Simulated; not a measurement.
## Predicting a coupling of NiPt from a short series in isotropic strain

How does one exchange coupling of NiPt follow strain? One row of the series is withheld as a test of the fit.

Calculated with an electronic-structure code; PBEsol; plane-wave spin-polarised DFT, collinear, PAW, exchange couplings from one run's states; PAW set soft_1.

In doubt: couplings from runs with rigid moments are approximate, which bears on exchange couplings and what follows from them.

### Step 1. Starting point

Symmetry: R-3m, No. 166, trigonal system. The conventional cell has a = 2.707 Å, b = 2.707 Å, c = 12.689 Å, α = 90.00°, β = 90.00°, γ = 120.00°. Nearest to Ni lie 6 Pt at 2.63 Å and 6 Ni at 2.71 Å. Nearest to Pt lie 6 Ni at 2.63 Å and 6 Pt at 2.71 Å. Farther neighbours are not listed.

### Step 2. The reference run

input.yaml reads:

```yaml
crystal:
  lattice:
    - [1.3535998424, 0.7815012334, 4.2296453483]
    - [-1.3535998424, 0.7815012334, 4.2296453483]
    - [0.0, -1.5630024668, 4.2296453483]
  atoms:
    - { symbol: Ni, position: [0.0, 0.0, 0.0], spin: 0.8 }
    - { symbol: Pt, position: [0.5, 0.5, 0.5] }
magnetization:
  spin_polarized: true
kpoints:
  mp_grid: { grid: [18, 18, 18] }
  band_path:
    path:
      - [0.0, 0.0, 0.0]
      - [0.5, 0.5, 0.5]
      - [0.8105739669, 0.1894260331, 0.5]
      - [0.5, -0.1894260331, 0.1894260331]
      - [0.5, 0.0, 0.0]
      - [0.0, 0.0, 0.0]
      - [0.3447130166, -0.3447130166, 0.0]
    npoints: 11
hamiltonian:
  xc: pbesol
  pseudopotentials: { kind: paw, paw: { folder: soft_1 }, xc_functional: pbe }
scf:
  occupations: { method: fermi_dirac, width: 0.1 }
  lower_state_search: "off"
output:
  write_bands: true
  eigenstates:
    nscf_kmesh: { grid: [18, 18, 18] }
    top_band: c36
    exchange_couplings: { magnetic: [{ species: Ni }], moments: rigid }
checkpoint:
  read: ground.run
```

Started as:

```console
dft run input.yaml --threads 4 --pin off --max-ram 8192MiB --backend cpu --events-out ev --progress --plain --runs-dir out
```

Numbers of over 12 decimals in the logs are rounded to 6 here.

The log of the run:

```text
[...]
k-point 0 ↑: bands = [... 14 lower, 17.7549, 18.8246, 18.8246, 19.8397, 19.8397, 20.0790, 26.4141, 35.3958, ... 1 higher]
  k-point 1 ↑: bands = [... 14 lower, 17.7763, 18.7941, 18.8363, 19.1017, 19.8089, 20.9369, 26.4382, 35.5680, ... 1 higher]
  k-point 2 ↑: bands = [... 14 lower, 17.8353, 18.4553, 18.7152, 18.8735, 19.7212, 21.9505, 26.5329, 35.8003, ... 1 higher]
  k-point 579 ↓: bands = [... 14 lower, 18.9505, 18.9505, 18.9632, 18.9632, 19.5230, 19.5230, 33.0960, 35.9344, ... 1 higher]
[key lines of the parts left out:]
SCF converged after 2 iterations
Magnetization: 0.9774 μB (18.4887 up, 17.5113 down)
Free energy (F): -18190.481081 eV
Fermi energy:    20.155858 eV
```

Wall time 59 s (4 threads of Intel Xeon Platinum 8488C (Sapphire Rapids), shared host); peak memory 1.3 GiB.

The state is ferromagnetic, the couplings are taken by the formula for rigid moments, and E = −Σ J_ij e_i·e_j over ordered pairs of unit vectors. The series follows the Ni–Ni pairs at 2.71 Å that are the strongest in this run. The other runs scale the cell and the atoms with it by 1 + ε, without relaxing, and converge the same order anew.

### Step 3. The series

| strain ε (%) | J (meV) | mean-field temperature (K) | largest moment (μB) | cheapest rotation on the mesh | gap |
| --- | --- | --- | --- | --- | --- |
| -4 | 2.886 | 262 | 0.64 | not negative | none |
| -2 | ? | ? | ? | ? | ? |
| -1 | 3.603 | 330 | 0.76 | not negative | none |
| 0 | 3.76 | 343 | 0.79 | not negative | none |
| +1 | 3.885 | 352 | 0.81 | not negative | none |
| +2 | 3.983 | 358 | 0.83 | not negative | none |
| +4 | 4.113 | 362 | 0.87 | not negative | none |

The cheapest rotation is the lowest energy of a small turn of the moments; a negative one marks a state that is not the lowest by its couplings. Wanted: J at strain ε = -2 %.

### Step 4. The fit

J is a net of several terms, and no law is assured; as a first guess try a power of the distance, |J| ∝ d^(−n), a straight line of ln|J| against ln(1 + ε): ln|J| = a + b ln(1 + ε), with n = −b.

| x = ln(1 + ε) | y = ln\|J\| | x − x̄ | y − ȳ | fit |
| --- | --- | --- | --- | --- |
| -0.04082 | 1.060 | -0.0438 | -0.243 | 1.109 |
| -0.01005 | 1.282 | -0.0131 | -0.0215 | 1.245 |
| 0 | 1.324 | -0.00302 | 0.0212 | 1.290 |
| 0.009950 | 1.357 | 0.00693 | 0.0539 | 1.334 |
| 0.01980 | 1.382 | 0.0168 | 0.0788 | 1.378 |
| 0.03922 | 1.414 | 0.0362 | 0.111 | 1.464 |

With x̄ = 0.003017 and ȳ = 1.303, least squares gives b = Σ(x − x̄)(y − ȳ)/Σ(x − x̄)² = 4.435 and a = ȳ − b x̄ = 1.290. At x = -0.02020 the line gives y = 1.200, so J = 3.32 meV.

### Step 5. Results

```yaml
j_predicted_by_the_fit: 3.32 meV
j_of_the_withheld_run: 3.41 meV
mean_field_temperature_of_the_withheld_run: 313 K
largest_moment_of_the_withheld_run: 0.725 μB
its_cheapest_rotation_and_gap: not negative, none
```

What this shows: The fit predicts 3.32 meV, and the withheld run gave 3.41 meV: a miss of 2.6 %. The line holds the rows used within 6 % of J. No exponent is read from so poor a fit. At constrained moments the reference run gives 5.91 meV for these pairs.

**Limits.** Computed site moments are counted inside spheres whose size follows the cell. Couplings at rigid moments can miss size and sign. Atoms were strained with the cell and not relaxed. Temperatures are mean-field values for classical spins, which lie above the model's own transition. Against total energies, these couplings put the other orders at 34 meV («antiferro q=(1/2,1/2,1/2) +−», self-consistent 33) a magnetic atom above «ferro +» (free energies at a smearing of 0.1 eV; pairs out to 11.8 Å, the last 1 Å of which moves the sums by up to 0.16 meV; q in fractions of the reciprocal vectors of the smallest cell). Against total energies, removing the moments altogether costs 39 meV a magnetic atom in free energy at this smearing and 60 meV at zero width, no more than the order of the 44 meV that disordering costs in the model, so a model of fixed moments is doubtful. The cell is a computed entry of a database, at its computed volume; whether it is the phase that this substance takes at low temperature was not checked, so the results belong to this structure alone. The program's own search for lower states was off in the run that this rests on.

[Logs and program files are shortened in this print: banners, set-up blocks, solver, clock and traceback lines can be left out without a mark of their own.]

[Logs are printed without paths, hosts, clocks, repeated set-up lines and the standing remarks that a program may print on its own settings, such as how far it seeks lower states.]

[Hosts, paths, dates, database ids (printed as entryN), source tags and the programs' standing remarks are cut or masked in the printed files.]

[Where a cell is said to come from a database of computed structures, the database is the Materials Project.]
